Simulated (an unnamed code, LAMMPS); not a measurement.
**Gaps and forces of liquid aqueous ZnCl2 at 298 K (333 atoms) up the ladder of functionals**

What does exact exchange change in liquid aqueous ZnCl2 at 298 K (333 atoms)?

Calculated with the unnamed code; Kohn-Sham DFT, PBE, PAW (set soft_2), plane waves.

**1. The starting structure**

The cell holds 333 atoms: 109 O, 218 H, 2 Zn and 4 Cl. Cell: a = 14.933 Å, b = 14.933 Å, c = 14.933 Å, α = 90.0°, β = 90.0°, γ = 90.0°. 109 H2O, 2 Zn2+, 4 Cl- placed at random, at 1.11 g/cm³; overlaps pushed apart, then 10 ps at 398 K with divalent ions of Li, Roberts, Chakravorty and Merz (J. Chem. Theory Comput. 9, 2733 (2013)); Joung-Cheatham ions (J. Phys. Chem. B 112, 9020 (2008)); SPC/E water (Berendsen, Grigera and Straatsma, J. Phys. Chem. 91, 6269 (1987)). Snapshot after 20 ps at 298 K and fixed volume.

What the set-up can't give: The network of contacts between molecules at the start is that of the classical potential that made the cell, and needn't be the one that DFT or experiment would give. The functional has no dispersion term, which matters for the binding between molecules or layers. The density was typed from a rule of thumb and may lie off the real one at this temperature. Only the Γ point is sampled, in a cell whose shortest periodic width is 15 Å.

**2. How the cell was made**

A classical potential supplies the starting structure, since it reaches far longer times than DFT.

This step: classical MD, divalent ions of Li, Roberts, Chakravorty and Merz (J. Chem. Theory Comput. 9, 2733 (2013)); Joung-Cheatham ions (J. Phys. Chem. B 112, 9020 (2008)); SPC/E water (Berendsen, Grigera and Straatsma, J. Phys. Chem. 91, 6269 (1987)) (LAMMPS 22 Jul 2025 - Update 4).

The input, in.lmp:

```
# liquid aqueous ZnCl2
units real
atom_style full
boundary p p p
bond_style harmonic
angle_style harmonic
dihedral_style opls
improper_style harmonic
special_bonds lj 0 0 0.5 coul 0 0 0.75
read_data data.lmp
neigh_modify delay 0 every 1 check yes one 4000
comm_modify cutoff 12.0
timestep 0.5
thermo_style custom step time temp pe press density
thermo_modify norm yes
# push overlapping molecules apart
pair_style soft 2.6
pair_coeff * * 0.0
variable a equal ramp(1,60)
fix ad all adapt 1 pair soft a * * v_a
velocity all create 398 294198 mom yes dist gaussian
fix lim all nve/limit 0.03
fix lan all langevin 398 398 50 294199 zero yes
thermo 1000
run 3000 post no
unfix ad
pair_style lj/cut/coul/long 9.0
pair_modify mix arithmetic tail yes
pair_coeff 1 1 0.1553 3.1660   # O
pair_coeff 2 2 0.0000 1.0000   # H
pair_coeff 3 3 0.0035 2.2736   # Zn
pair_coeff 4 4 0.0128 4.8305   # Cl
kspace_style pppm 1.0e-4
thermo 100
# [... 17 lines left out ...]
compute msd all msd com yes
thermo 5000
fix md all nvt temp 298 298 100
run 20000 post no
print "== T298: mean square displacement over the hold $(c_msd[4]:%.2f) A^2"
unfix md
uncompute msd
write_dump all custom T298.dump id type xs ys zs modify sort id
```

The run is started by

```
$ lmp -in in.lmp -log none -nocite
```

Numbers of over 12 decimals in the logs are rounded to 6 here.

What it wrote:

```text
LAMMPS (22 Jul 2025 - Update 4)
Reading data file ...
  orthogonal box = (0 0 0) to (14.93349 14.93349 14.93349)
  333 atoms
  orthogonal box = (0 0 0) to (14.93349 14.93349 14.93349)
  218 bonds
  109 angles
   Step          Time           Temp          PotEng         Press         Density
         0   0              398            0.21710934     9558.5359      1.1149998
      1000   500            395.7104       0.83339893     27766.804      1.1149998
      2000   1000           371.39198      0.86457363     46503.05       1.1149998
      3000   1500           397.22221      0.81224418     50144.723      1.1149998
[... 29 lines left out ...]
   Step          Time           Temp          PotEng         Press         Density
[... 4 lines left out ...]
   Step          Time           Temp          PotEng         Press         Density
[... 2 lines left out ...]
     25000   24000          307.14123     -7.5764962      1216.2398      1.1149998
     30000   29000          291.14473     -7.6392456      1414.1021      1.1149998
     35000   34000          284.12183     -7.6359603      675.17227      1.1149998
     37000   36000          298.46912     -7.6428814     -1600.8197      1.1149998
== T298: mean square displacement over the hold 16.54 A^2
```

The input also reads data.lmp (atoms, bonds and types; not printed here).

**3. Plane-wave single point**

The first run fixes the reference, at a cutoff of 420 eV.

The input, input.yaml:

```yaml
crystal:
  lattice:
    - [14.93349, 0.0, 0.0]
    - [0.0, 14.93349, 0.0]
    - [0.0, 0.0, 14.93349]
  atoms:
    - { symbol: O, position: [0.68525, 0.99945, 0.00222] }
    - { symbol: H, position: [0.724, 0.95376, 0.97232] }
    - { symbol: H, position: [0.72331, 0.04979, 0.02461] }
    - { symbol: O, position: [0.31951, 0.66027, 0.30603] }
    - { symbol: H, position: [0.30177, 0.6299, 0.36301] }
    - { symbol: H, position: [0.35031, 0.61633, 0.26597] }
    - { symbol: O, position: [0.10331, 0.89069, 0.13569] }
    - { symbol: H, position: [0.04314, 0.86449, 0.12239] }
    - { symbol: H, position: [0.14996, 0.84286, 0.13124] }
    - { symbol: O, position: [0.60141, 0.98964, 0.47537] }
    - { symbol: H, position: [0.56743, 0.04733, 0.47658] }
    - { symbol: H, position: [0.62224, 0.97732, 0.41293] }
    - { symbol: O, position: [0.16623, 0.58079, 0.11108] }
    - { symbol: H, position: [0.19965, 0.53576, 0.14768] }
    - { symbol: H, position: [0.19222, 0.64164, 0.12138] }
    - { symbol: O, position: [0.24497, 0.00215, 0.19739] }
    - { symbol: H, position: [0.21922, 0.9512, 0.16239] }
    - { symbol: H, position: [0.26621, 0.97989, 0.25687] }
    - { symbol: O, position: [0.01542, 0.47487, 0.9018] }
    - { symbol: H, position: [0.01085, 0.53756, 0.92489] }
    - { symbol: H, position: [0.07909, 0.46153, 0.88591] }
    - { symbol: O, position: [0.43194, 0.53993, 0.23269] }
    - { symbol: H, position: [0.44572, 0.48047, 0.26024] }
    - { symbol: H, position: [0.46069, 0.54377, 0.17233] }
    - { symbol: O, position: [0.92352, 0.97229, 0.52193] }
    - { symbol: H, position: [0.95137, 0.97112, 0.58282] }
    - { symbol: H, position: [0.86536, 0.00537, 0.52462] }
    - { symbol: O, position: [0.11721, 0.34717, 0.51846] }
    - { symbol: H, position: [0.09845, 0.40616, 0.54399] }
    - { symbol: H, position: [0.07502, 0.29946, 0.53915] }
    - { symbol: O, position: [0.61876, 0.42624, 0.74774] }
    - { symbol: H, position: [0.55596, 0.40322, 0.74444] }
    [... 295 atom lines left out ...]
    - { symbol: Zn, position: [0.92665, 0.38986, 0.8611] }
    - { symbol: Zn, position: [0.22372, 0.11661, 0.15002] }
    - { symbol: Cl, position: [0.82873, 0.23209, 0.08205] }
    - { symbol: Cl, position: [0.85998, 0.58842, 0.1996] }
    - { symbol: Cl, position: [0.42964, 0.34879, 0.29886] }
    - { symbol: Cl, position: [0.06851, 0.10669, 0.8727] }
kpoints:
  mp_grid: { grid: [1, 1, 1] }
hamiltonian:
  xc: pbe
scf:
  occupations: { method: fixed }
output:
  forces: true
  stress: true
  populations: true
  dos:
    method: { smearing: { sigma: 0.08 } }
    de: 0.1
    projected: { site_lists: { Cl: [Cl], H: [H], O: [O], Zn: [Zn] } }
  eigenvalues: true
  write_density: true
  write_potential: true
  volumetric_format: npy
```

The run is started by

```
$ dft run input.yaml --threads 6 --pin off --max-ram 102400MiB --backend cuda --events-out ev --progress --plain --runs-dir out
```

What it wrote:

```text
Engine: dft, x86_64-unknown-linux-gnu
Pseudopotentials: kind: paw
Pseudopotential: O, paw, valence charge 6, recommended cutoff 420 eV (normal), O.paw
Pseudopotential: H, paw, valence charge 1, recommended cutoff 420 eV (normal), H.paw
Pseudopotential: Zn, paw, valence charge 12, recommended cutoff 420 eV (normal), Zn.paw
Pseudopotential: Cl, paw, valence charge 7, recommended cutoff 420 eV (normal), Cl.paw
Functional definition: PBE
  parameter kappa = 0.804
  parameter beta = 0.066725
  exchange = pbe_x(kappa = kappa, mu = beta*pi^2/3)
  correlation = pbe_c(beta = beta)
device memory: the entry about to start is reckoned to put 8.6 GiB on a device that reports 44.4 GiB free
GPU FFT provider: cuFFT
GPU libraries: cuBLAS 13.8.2, cuFFT 12.4.0, cuSOLVER 12.3.4
Crystal: 333 atoms, lattice volume = 3330.305 Å³
Basis set: ecut = 420 eV, 65117 PW (Γ), exchange–correlation on 200×200×200 points (8 copies of the dense FFT grid, shifted against one another)
Bands: 795, of which v1, the nominal top of the filled ones, is band 462 counted from 1 (461 counted from 0)
Symmetry: 1 space group operations
Space group: P1 (ITA 1), of the structure as read, at distance tolerance 1.5e-4 Å
k-points: 1
Non-local potential: O, projectors of the file, l = 0: 2, l = 1: 2, l = 2: 1
Non-local potential: H, projectors of the file, l = 0: 2, l = 1: 1
Non-local potential: Zn, projectors of the file, l = 0: 2, l = 1: 2, l = 2: 3, l = 3: 1
Non-local potential: Cl, projectors of the file, l = 0: 2, l = 1: 2, l = 2: 2
PAW form: soft (Blöchl's): semilocal exchange-correlation on the pseudo side does not see the compensation charge
PAW one-centre angular grid: O, 110 points (default); XC on 64 Gauss nodes
PAW one-centre angular grid: H, 110 points (default); XC on 64 Gauss nodes
PAW one-centre angular grid: Zn, 590 points (default); XC on 64 Gauss nodes
PAW one-centre angular grid: Cl, 110 points (default); XC on 64 Gauss nodes
Initial density: superposition of atomic densities (neutral atoms: chi_scale 0, normalization atom), corrected by the library's trained network
Initial wavefunctions: pseudopotential atomic-orbital guess
GPU buffer pool allocated for 1000000 grid points (all kernels)
GPU transforms: local potential and band sums: pruned to the plane-wave sphere, on 100×100×100
Functional: x = pbe(κ = 0.804, μ = 0.219515), c = pbe(β = 0.066725)
SCF iter   1: F=—  HF=-76315.911474 eV  |F-HF|=—  |Δ(HF+E_count)|=         —  Δρ=2.90e-3  dr2=3.97e-1  ethr=1.77e-3  ⟨swp⟩=4.0  Hψ=2700  notcnv=0  defer=326
preconditioner: auto → Resta (q_TF=auto, 2.203 Å⁻¹)  ε∞=2.2  [insulator: Δε(μ)=3.692 eV  Ē_g=17.537 eV  n_scr=618 (ndim 8)  ℏωp=19.6 eV  f_vac=0.261  ε∞_Penn≈2.2]
SCF iter   2: F=—  HF=-76315.746716 eV  |F-HF|=—  |Δ(HF+E_count)|=   1.65e-1  Δρ=1.42e-3  dr2=9.55e-2  ethr=4.30e-5  ⟨swp⟩=2.0  Hψ=1146  notcnv=0  defer=331
SCF iter   3: F=—  HF=-76315.679487 eV  |F-HF|=—  |Δ(HF+E_count)|=   6.72e-2  Δρ=7.44e-4  dr2=2.43e-2  ethr=1.03e-5  ⟨swp⟩=3.0  Hψ=934  notcnv=0  defer=331
SCF iter   4: F=—  HF=-76315.670883 eV  |F-HF|=—  |Δ(HF+E_count)|=   8.60e-3  Δρ=2.17e-4  dr2=1.85e-3  ethr=2.63e-6  ⟨swp⟩=3.0  Hψ=934  notcnv=0  defer=331
SCF iter   5: F=—  HF=-76315.670793 eV  |F-HF|=—  |Δ(HF+E_count)|=   9.03e-5  Δρ=1.09e-4  dr2=3.04e-4  ethr=2.01e-7  ⟨swp⟩=2.0  Hψ=817  notcnv=0  defer=331
SCF iter   6: F=—  HF=-76315.670725 eV  |F-HF|=—  |Δ(HF+E_count)|=   6.82e-5  Δρ=3.86e-5  dr2=3.44e-5  ethr=3.29e-8  ⟨swp⟩=3.0  Hψ=1003  notcnv=0  defer=329
SCF iter   7: F=—  HF=-76315.669830 eV  |F-HF|=—  |Δ(HF+E_count)|=   8.95e-4  Δρ=1.35e-5  dr2=4.99e-6  ethr=3.72e-9  ⟨swp⟩=2.0  Hψ=1140  notcnv=0  defer=326
SCF iter   8: F=—  HF=-76315.669831 eV  |F-HF|=—  |Δ(HF+E_count)|=   1.59e-6  Δρ=6.05e-6  dr2=1.05e-6  ethr=5.40e-10  ⟨swp⟩=3.0  Hψ=1014  notcnv=0  defer=326
SCF iter   9: F=-76315.669832 eV  HF=-76315.669832 eV  |F-HF|=9.43e-9  |Δ(HF+E_count)|=   8.73e-8  Δρ=1.40e-6  dr2=6.20e-8  ethr=1.08e-11  ⟨swp⟩=19.0  Hψ=7817  notcnv=0
SCF 1 converged in 9 iterations: F = -76315.669832 eV  dr2 = 6.20e-8
  greatest PAW one-centre occupation: 0.995 electrons in one spin orbital (limit 2), on the Zn atom at site 328 (counted from 0), in its partial waves of l = 2
WARN: The input density's exchange-correlation potential varies sharply where the density is thin. Do not read a vacuum level from v_tot or v_xc, or from such a field of the output density. On a cell that repeats whose density bears no net charge and no dipole along the vacuum's axis use v_es (v_loc + v_h of the components); [...]
SCF converged after 9 iterations
Free energy (F): -76315.669832 eV
Harris-Foulkes:  -76315.669832 eV  (|F-HF|=9.43e-9)
Internal energy: -76315.669832 eV  (E = F + TS)
E sigma→0 (E₀):  -76315.669832 eV
Fermi energy:    -1.406793 eV
--- Per-component energies (eV) ---
  E_band       = -8473.376623
  E_kinetic    = 22921.229487
  E_local      = -79453.070451  (includes V_loc(G=0)·N_el)
  E_nonlocal   = 6972.980907
  E_hartree    = 29614.352667
  E_xc         = -10591.924636
  E_vxc        = -13231.023450  (∫ρ·V_xc dr)
  E_paw        = -23714.803145  (= ΣΔE_a)
  E_vpaw       = -4912.228891  (= ΣTr[D̂ρ^β])
  E_aug_tail   = 0.020678  (compensation charges beyond the density's cutoff)
  E_ewald      = -22064.455337
  E_smearing   = -0.000000  (= −TS)
  E_closure    = 0.000000  (closes the sum)
  Σ components = -76315.669832   (vs F -76315.669832, Δ=0.00e0)
--- Forces (eV/Å), atoms counted from 1 ---
  atom   1  O      0.78925191    -0.06479866     0.41222146
  atom   2  H     -0.18772289     1.10830191     0.63032852
  atom   3  H     -0.38649090    -1.08160088    -0.84286403
  atom   4  O     -0.19932425     0.29735616     0.40457527
  atom   5  H      0.27695188    -0.06105645    -1.10572918
  atom   6  H     -0.13362573     0.13258978     0.79520027
  atom   7  O     -0.72564848    -0.76592994    -0.22252077
  atom   8  H      1.17693883     0.28332210     0.17569325
  atom   9  H     -0.73114791    -0.21697025     0.14572362
  atom  10  O      0.12181422     0.07443522    -0.18129027
  atom  11  H      0.32929451    -0.36030635    -0.54265930
  atom  12  H     -0.04953125     0.57214332     0.56059560
  atom  13  O      0.39432768     0.14046075    -0.17853459
  atom  14  H      0.07053975     0.57631495    -0.18435107
[...]
atom 332  Cl     0.13191889    -0.03433540     0.40631970
  atom 333  Cl    -0.18157524    -0.18936189     0.01147720
  max |Σ_I F_I| component: 6.70e-5 eV/Å
--- Stress (GPa, compression-positive) ---
       -0.676130       0.080210       0.596763
        0.080210      -1.134901       0.214685
        0.596763       0.214685      -1.906818
  P = ⅓ Tr σ = -1.2393 GPa (-12.393 kbar)
--- Band table (eV) ---
  k-point 0: bands = ["-21.8073", "-21.7856", "-21.7249", "-21.6299", [... 779 levels ...], "11.4006", "11.4149", "11.4222", "11.4422", "11.4535", "11.4754", "11.4790", "11.5032", "11.5241", "11.5471", "11.5578", "11.5903"]
--- Löwdin populations: 333 sites ---
  site symbol       q [e]
     0      O      6.6659
     1      H      0.5928
     2      H      0.5970
[...]
332     Cl      7.5386
  spilling = 0.010516 (of n_electrons = 924.000000)
```

The job ended after 7.5 s (1 × NVIDIA H100 80GB HBM3 with 6 threads of AMD EPYC 7R13 (Zen 3), shared host; peak memory 1.6 GiB; 12 s of CPU time).

That memory is the host's; the program planned up to 8.6 GiB on the GPU.

The program notes that the exchange-correlation potential is rough where the density is thin.

The run gave:

- free energy: -76315.6698 eV
- free energy per atom: -229.1762 eV/atom
- SCF cycles: 9
- pressure: -1.239 GPa
- r.m.s. force component: 0.5703 eV/Å
- longest force: 3.326 eV/Å
- Fermi energy: -1.407 eV
- gap (highest filled to lowest empty level): 3.512 eV
- spilling of the projection: 0.01052

The r.m.s. force component of 0.57 eV/Å and the pressure of -1.2 GPa set the scale for the differences below.

(Part 1 of 3 ends here.)

[Logs are printed without paths, hosts, clocks, repeated set-up lines and the standing remarks that a program may print on its own settings, such as how far it seeks lower states.]

[Hosts, paths, dates, database ids (printed as entryN), source tags and the programs' standing remarks are cut or masked in the printed files.]
